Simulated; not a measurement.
# CaVBr2O (model structure) sheet: optical absorption, part 2 of 2

Wanted: the polarisability per area and the absorbance of a CaVBr2O (model structure) sheet. The cell was made here by substitution or stacking, whether or not such a phase is known.

DFT, PBE, plane-wave PAW, default files, scalar-relativistic, independent-particle optical response without local fields.

So far: Set-up; Relaxation.

## Step 3: Ground state and bands

First the ground state: is it a metal or has it a gap?

This step: DFT, PBE, plane-wave PAW, default files, scalar-relativistic, ground state.

The cell differs from the one that the last finished run ended in (c 31.494 → 18.930 Å).

File input.yaml:

```yaml
crystal:
  lattice:
    - [3.8959462195, -0.000119987, 0.0]
    - [0.0001531029, 4.9878573578, 0.0]
    - [0.0, 0.0, 18.93]
  atoms:
    - { symbol: Br, position: [1.1053e-05, 0.1471604067, 0.3963003746] }
    - { symbol: Br, position: [1.1083e-05, -0.1469268827, 0.6036996254] }
    - { symbol: V, position: [1.1068e-05, 0.500116762, 0.5], spin: 2.0 }
    - { symbol: Ca, position: [0.500011068, 0.000116762, 0.5] }
    - { symbol: O, position: [0.500011068, 0.500116762, 0.5] }
magnetization:
  spin_polarized: true
kpoints:
  mp_grid: { grid: [7, 6, 1] }
  band_path:
    path:
      - [0.0, 0.0, 0.0]
      - [0.5, 0.0, 0.0]
      - [0.5, 0.5, 0.0]
      - [0.0, 0.5, 0.0]
      - [0.0, 0.0, 0.0]
      - [0.5, 0.5, 0.0]
    npoints: 12
scf:
  occupations: { method: fermi_dirac, width: 0.05 }
  n_extra_bands: 9
hamiltonian:
  xc: pbe
  pseudopotentials: { kind: paw }
output:
  forces: true
  stress: true
  populations: true
  write_bands: true
```

Command:

```sh
dft run input.yaml --threads 4 --pin off --max-ram 8192MiB --backend cpu --events-out ev --progress --plain --runs-dir out
```

Numbers of over 12 decimals in the logs are rounded to 6 here.

Output:

```text
Warning: the atoms were moved onto the symmetric positions of the space group found under crystal.symmetry.tolerance 1.0e-5 (fractional; no operation is sought that the atoms, as they stand in a round, miss by more than twice it, and no atom is moved by as much as it), and the run uses the moved positions. Before a round's move an operation carried an atom to 1.17e-7 Å from where it should land, the largest such dist [...]
[...]
Crystal: 5 atoms, lattice volume = 367.856 Å³
Basis set: ecut = 420 eV, 7239 PW (Γ), exchange–correlation on 54×72×256 points (8 copies of the dense FFT grid, shifted against one another)
Bands: 31, of which v1, the nominal top of the filled ones, is band 22 counted from 1 (21 counted from 0)
Symmetry: 4 space group operations
[...]
k-points: 16 of 42
[...]
Starting moments: Σ|m| = 2 μB on 1 of 5 sites
[...]
SCF iter   1: F=—  HF=-10870.580514 eV  |F-HF|=—  |Δ(HF+E_count)|=         —  Δρ=2.51e-2 (↑2.42e-2 ↓2.51e-2)  dr2=9.55e0  dr2_m=4.25e-1  M=3.000 μB ∫|m|=3.050 μB  β_m=0.30  ethr=3.10e-3  ⟨swp⟩=14.7  Hψ=6933  notcnv=0  defer=9
[...]
SCF iter  10: F=-10868.627075 eV  HF=-10868.627075 eV  |F-HF|=3.76e-8  |Δ(HF+E_count)|=   1.25e-9  Δρ=2.29e-6 (↑2.29e-6 ↓1.18e-6)  dr2=3.41e-8  dr2_m=3.04e-9  M=3.000 μB ∫|m|=3.273 μB  ethr=2.33e-10  ⟨swp⟩=13.5  Hψ=5901  notcnv=0
SCF 1 converged in 10 iterations: F = -10868.627075 eV  dr2 = 3.41e-8
[...]
NSCF: frozen V_eff on 61 k-points
SCF converged after 10 iterations
Magnetization: 3.0000 μB (23.0000 up, 20.0000 down)
Absolute magnetization: 3.2716 μB (∫|ρ↑−ρ↓|, with the PAW one-centre terms)
[...]
Per-site moments (μB) at R_I (Å): [(0.011188, 1.087690), (0.011188, 1.087690), (1.873873, 0.803539), (0.047201, 1.028746), (-0.095439, 0.803539)]
Free energy (F): -10868.627075 eV
[...]
Internal energy: -10868.619156 eV  (E = F + TS)
E sigma→0 (E₀):  -10868.623116 eV
Entropy (-TS):   -0.007919 eV (-1.584 meV/atom)
Fermi energy:    -0.792823 eV
[...]
--- Forces (eV/Å), atoms counted from 1 ---
  atom   1  Br     0.00000019     0.00632647    -0.00098628
  atom   2  Br    -0.00000019    -0.00632647     0.00098628
  atom   3  V     -0.00000000     0.00000000     0.00000000
  atom   4  Ca     0.00000000     0.00000000     0.00000000
  atom   5  O      0.00000000     0.00000000     0.00000000
  max |Σ_I F_I| component: 8.67e-19 eV/Å
--- Stress (GPa, compression-positive) ---
        0.032610      -0.000002      -0.000000
       -0.000002      -0.026969      -0.010797
       -0.000000      -0.010798       0.001800
  P = ⅓ Tr σ = 0.0025 GPa (0.025 kbar)
--- Band table (eV; the first three rows and the last of 32) ---
  k-point 0 ↑: bands = [... 18 lower, -3.8213, -3.7264, -1.9571, -1.9478, -1.5973, -1.3058, 0.2294, 1.5265, ... 5 higher]
  k-point 1 ↑: bands = [... 18 lower, -3.8373, -3.7757, -1.8644, -1.8262, -1.5970, -1.3217, 0.2467, 1.3301, ... 5 higher]
  k-point 2 ↑: bands = [... 18 lower, -3.9004, -3.7874, -1.8303, -1.6761, -1.4189, -1.3536, 0.3034, 1.0448, ... 5 higher]
  k-point 15 ↓: bands = [... 18 lower, -4.7846, -4.4709, 0.0051, 1.3627, 1.6943, 1.9681, 2.0810, 2.6691, ... 5 higher]
--- Löwdin populations: 5 sites ---
  site symbol       q [e]    m [muB]
     0     Br      7.4696     0.0076
     1     Br      7.4696     0.0076
     2      V     12.2811     2.9549
     3     Ca      8.3933     0.0258
     4      O      6.9331    -0.1124
  spilling = 0.010540 (of n_electrons = 43.000000)
```

Run time: 14 s. Hardware: 4 threads of Arm Neoverse V2, shared host; peak memory 1 GiB.

Numbers from this step:

* free energy: -10868.6271 eV
* Fermi energy: -0.7928 eV
* magnetization: 3.000 μB
* absolute magnetization: 3.272 μB
* site moments: 0.01119, 0.01119, 1.874, 0.04720, -0.09544 μB
* electrons: 43
* symmetry operations: 4
* gap on the path: 0 eV

There are states at the Fermi level within the smearing, so the occupations stay smeared and the carriers get a Drude term. The cell is left with forces up to 0.01 eV/Å after its relaxation.

Both spins together. The electronic bands at the labelled points (eV, zero at the Fermi level; # counts the bands kept):

```tsv
point	#18	#19	#20	#21	#22	#23	#24	#25
Γ	-2.93	-1.16	-1.16	-0.80	-0.51	0.64	0.70	1.02
halfway	-3.08	-0.97	-0.71	-0.33	0.21	1.04	1.29	1.38
X	-3.48	-0.81	-0.59	0.79	1.11	1.13	1.59	1.69
halfway	-3.62	-1.06	-0.59	0.73	1.02	1.10	1.67	2.01
S	-3.81	-1.36	-0.44	0.68	0.77	1.09	1.72	2.17
halfway	-3.17	-1.22	-0.47	-0.09	0.26	1.05	1.53	1.88
Y	-2.97	-1.07	-0.79	-0.58	-0.52	1.12	1.33	1.42
halfway	-3.01	-1.01	-0.98	-0.73	-0.55	0.98	0.99	1.07
Γ	-2.93	-1.16	-1.16	-0.80	-0.51	0.64	0.70	1.02
halfway	-3.11	-1.04	-0.67	-0.17	0.25	1.02	1.49	1.63
S	-3.81	-1.36	-0.44	0.68	0.77	1.09	1.72	2.17
```

## Step 4: Spectrum

With the density converged, the vertical transitions are summed over the zone.

This step: DFT, PBE, plane-wave PAW, default files, scalar-relativistic, independent-particle optical response without local fields.

input.yaml, the sections that differ from step 3:

```yaml
kpoints:
  mp_grid: { grid: [9, 7, 1] }
scf:
  occupations: { method: fermi_dirac, width: 0.1 }
output:
  optics:
    e_range: [0, 12]
    de: 0.05
    sigma: 0.1
    drude_damping: 0.05
    nscf_kmesh: { grid: [12, 10, 1] }
    bands: { spectra_wanted_up_to: 12 }
# crystal, magnetization, hamiltonian: as in step 3
```

Output:

```text
[...]
Crystal: 5 atoms, lattice volume = 367.856 Å³
Basis set: ecut = 420 eV, 7239 PW (Γ)
Bands: 28, of which v1, the nominal top of the filled ones, is band 22 counted from 1 (21 counted from 0)
Symmetry: 4 space group operations
[...]
k-points: 20 of 63
[...]
Starting moments: Σ|m| = 2 μB on 1 of 5 sites
[...]
SCF iter   1: F=—  HF=-10870.619468 eV  |F-HF|=—  |Δ(HF+E_count)|=         —  Δρ=2.51e-2 (↑2.43e-2 ↓2.51e-2)  dr2=9.64e0  dr2_m=4.27e-1  M=2.991 μB ∫|m|=3.040 μB  β_m=0.30  ethr=3.10e-3  ⟨swp⟩=14.1  Hψ=7488  notcnv=0
[...]
SCF iter  14: F=-10868.637483 eV  HF=-10868.637483 eV  |F-HF|=5.46e-12  |Δ(HF+E_count)|=  1.82e-11  Δρ=1.55e-8 (↑1.55e-8 ↓7.58e-9)  dr2=4.49e-13  dr2_m=3.34e-13  M=2.999 μB ∫|m|=3.269 μB  ethr=1.00e-12  ⟨swp⟩=3.9  Hψ=3503  notcnv=0
SCF 1 converged in 14 iterations: F = -10868.637483 eV  dr2 = 4.49e-13
[...]
WARN: output.optics: on 10 of the rows wanted, those up to 12.000 eV, the energy-loss function is not bounded in the bands left out, and is left empty along some axis. In full: what the bands over the 96 summed would add to eps1, eps2 and the energy-loss function is held between a lower and an upper bound (9 Lanczos steps). eps1, eps2 and their loss function (loss_summed_bands) are given on every row as the summed ba [...]
SCF converged after 14 iterations
Magnetization: 2.9994 μB (22.9997 up, 20.0003 down)
Absolute magnetization: 3.2667 μB (∫|ρ↑−ρ↓|, with the PAW one-centre terms)
[...]
Per-site moments (μB) at R_I (Å): [(0.010891, 1.087690), (0.010891, 1.087690), (1.874208, 0.803539), (0.046721, 1.028746), (-0.093212, 0.803539)]
Free energy (F): -10868.637483 eV
[...]
Internal energy: -10868.606371 eV  (E = F + TS)
E sigma→0 (E₀):  -10868.621927 eV
Entropy (-TS):   -0.031112 eV (-6.222 meV/atom)
Fermi energy:    -0.729209 eV
[...]
--- Band table (eV; the first three rows and the last of 40) ---
  k-point 0 ↑: bands = [... 18 lower, -3.8179, -3.7252, -1.9554, -1.9479, -1.5936, -1.2961, 0.2365, 1.5300, ... 2 higher]
  k-point 1 ↑: bands = [... 18 lower, -3.8351, -3.7620, -1.8856, -1.8444, -1.6017, -1.3081, 0.2478, 1.3741, ... 2 higher]
  k-point 2 ↑: bands = [... 18 lower, -3.8582, -3.8014, -1.8099, -1.7272, -1.4773, -1.3351, 0.2943, 1.1199, ... 2 higher]
  k-point 19 ↓: bands = [... 18 lower, -4.7770, -4.4904, 0.0186, 1.3526, 1.7487, 1.9881, 2.0806, 2.6436, ... 2 higher]
```

The job ended after 2.3 min (4 threads; peak memory 3 GiB; 8.9 min of CPU time).

This step gave:

| Item | Value |
| --- | --- |
| magnetization | 2.999 μB |
| absolute magnetization | 3.267 μB |
| site moments | 0.01089, 0.01089, 1.874, 0.04672, -0.09321 μB |
| strongest absorbance peak | 9.216 eV |
| peak absorbance | 11.93 % |
| bands summed | 96 |
| spectra valid up to | 18.92 eV |
| program's estimate of the k-sum error in Im epsilon | 0.25 % |
| electrons in the f-sum | 29.15 |

The absorbance of the free sheet has structure finer than the step of the table below, so its rows give means over 0.5 eV, whole bins alone (the curve runs from 0.3 to 12 eV). Peaks (eV: height): E ∥ x 4.65: 6.23, 5.65: 7.15, 8.15: 10.7, 9.20: 11.9, 9.70: 11.9; E ∥ y 3.20: 3.88, 4.05: 3.98, 5.90: 7.75, 6.95: 9.26, 8.85: 10.6, 11.50: 9.66.

Absorbance of the free sheet against photon energy; means over each step:

```tsv
photon energy (eV)	E ∥ x (%)	E ∥ y (%)
1.0	0.209	0.284
1.5	0.125	0.470
2.0	0.161	1.35
2.5	0.352	1.87
3.0	0.571	3.49
3.5	0.706	2.09
4.0	1.73	3.45
4.5	3.92	3.24
5.0	3.59	4.58
5.5	5.33	6.42
6.0	4.93	6.65
6.5	6.46	6.12
7.0	8.78	8.32
7.5	9.57	7.05
8.0	10.0	6.50
8.5	9.64	7.74
9.0	10.9	9.39
9.5	10.7	6.97
10.0	10.3	5.25
10.5	7.57	5.95
11.0	7.60	6.14
11.5	6.47	8.88
```

The Im polarisability per area has structure finer than the step of the table below, so its rows give means over 0.25 eV, whole bins alone (the curve runs from 0.3 to 12 eV). Peaks (eV: height): E ∥ x 4.650: 2.25, 5.600: 2.15, 7.500: 2.32, 8.150: 2.32, 9.200: 2.32, 9.700: 2.20; E ∥ y 2.250: 1.38, 3.150: 1.98, 4.050: 1.61, 5.850: 2.25, 6.950: 2.31, 8.850: 2.11, 11.450: 1.47.

Im polarisability per area against photon energy; means over each step:

```tsv
photon energy (eV)	E ∥ x (Å)	E ∥ y (Å)
0.50	2.64	0.353
0.75	0.732	0.298
1.00	0.322	0.463
1.25	0.182	0.452
1.50	0.129	0.428
1.75	0.110	0.768
2.00	0.111	1.02
2.25	0.218	1.32
2.50	0.230	1.15
2.75	0.178	1.45
3.00	0.283	1.95
3.25	0.410	1.69
3.50	0.257	0.819
3.75	0.548	0.970
4.00	0.730	1.54
4.25	0.627	1.42
4.50	1.47	1.15
4.75	1.79	1.06
5.00	1.13	1.56
5.25	0.963	1.82
5.50	1.70	1.96
5.75	1.92	2.12
6.00	1.27	2.03
6.25	1.25	1.22
6.50	1.58	1.66
6.75	2.22	1.92
7.00	2.13	2.17
7.25	2.19	1.71
7.50	2.28	1.61
7.75	2.05	1.45
8.00	2.23	1.41
8.25	2.18	1.27
8.50	1.94	1.56
8.75	1.99	1.93
9.00	2.13	1.77
9.25	2.18	1.61
9.50	1.84	1.18
9.75	2.06	1.03
10.00	1.86	0.868
10.25	1.42	0.823
10.50	1.20	0.954
10.75	1.29	0.969
11.00	1.18	0.926
11.25	0.999	1.06
11.50	0.922	1.42
11.75	1.03	1.30
```

Re polarisability per area against photon energy:

```tsv
photon energy (eV)	E ∥ x (Å)	E ∥ y (Å)
0.5	-20.3	2.08
1.0	-3.93	2.31
1.5	-0.828	2.45
2.0	0.342	2.51
2.5	0.817	2.08
3.0	1.33	1.71
3.5	1.49	1.18
4.0	1.64	1.61
4.5	2.63	1.09
5.0	1.20	1.85
5.5	2.12	1.17
6.0	0.967	0.370
6.5	1.77	1.12
7.0	1.10	0.303
7.5	0.711	0.245
8.0	0.576	0.208
8.5	0.237	0.587
9.0	0.0591	-0.343
9.5	-0.174	-0.477
10.0	-0.589	-0.282
10.5	-0.532	0.0905
11.0	-0.645	0.108
11.5	-0.374	0.0441
12.0	-0.296	-0.220
```

## Step 5: Summary of results

- gap on the path: 0 eV
- strongest absorbance peak: 9.22 eV
- peak absorbance: 11.9 %

What this shows: At this level (PBE, independent particles) the CaVBr2O sheet is metallic or nearly so and absorbs 0.3 % of green light at normal incidence (E ∥ x). In the base run the highest peak of the absorbance, the carriers’ rise at the lowest energies apart, is 11.9 % of normally incident light, at 9.22 eV (E ∥ x, up to 12 eV). The carriers' damping of 0.05 eV is typed, not computed; it shapes the response at the lowest energies. The magnetic state comes from one start and need not be the lowest. In the base run the cell is 18.9 Å high, and the in-plane polarisability is (ε − 1) times that height over 4π; a run in another cell uses its own height. The Fermi-Dirac width of 0.1 eV acts as an electron temperature of 1200 K in the carriers' term. Besides steps told in other documents, this task had 1 run with a known fault of program or setting; those not told in a step above aren't shown.

[Logs are printed without paths, hosts, clocks, repeated set-up lines and the standing remarks that a program may print on its own settings, such as how far it seeks lower states.]

[Hosts, paths, dates, database ids (printed as entryN), source tags and the programs' standing remarks are cut or masked in the printed files.]
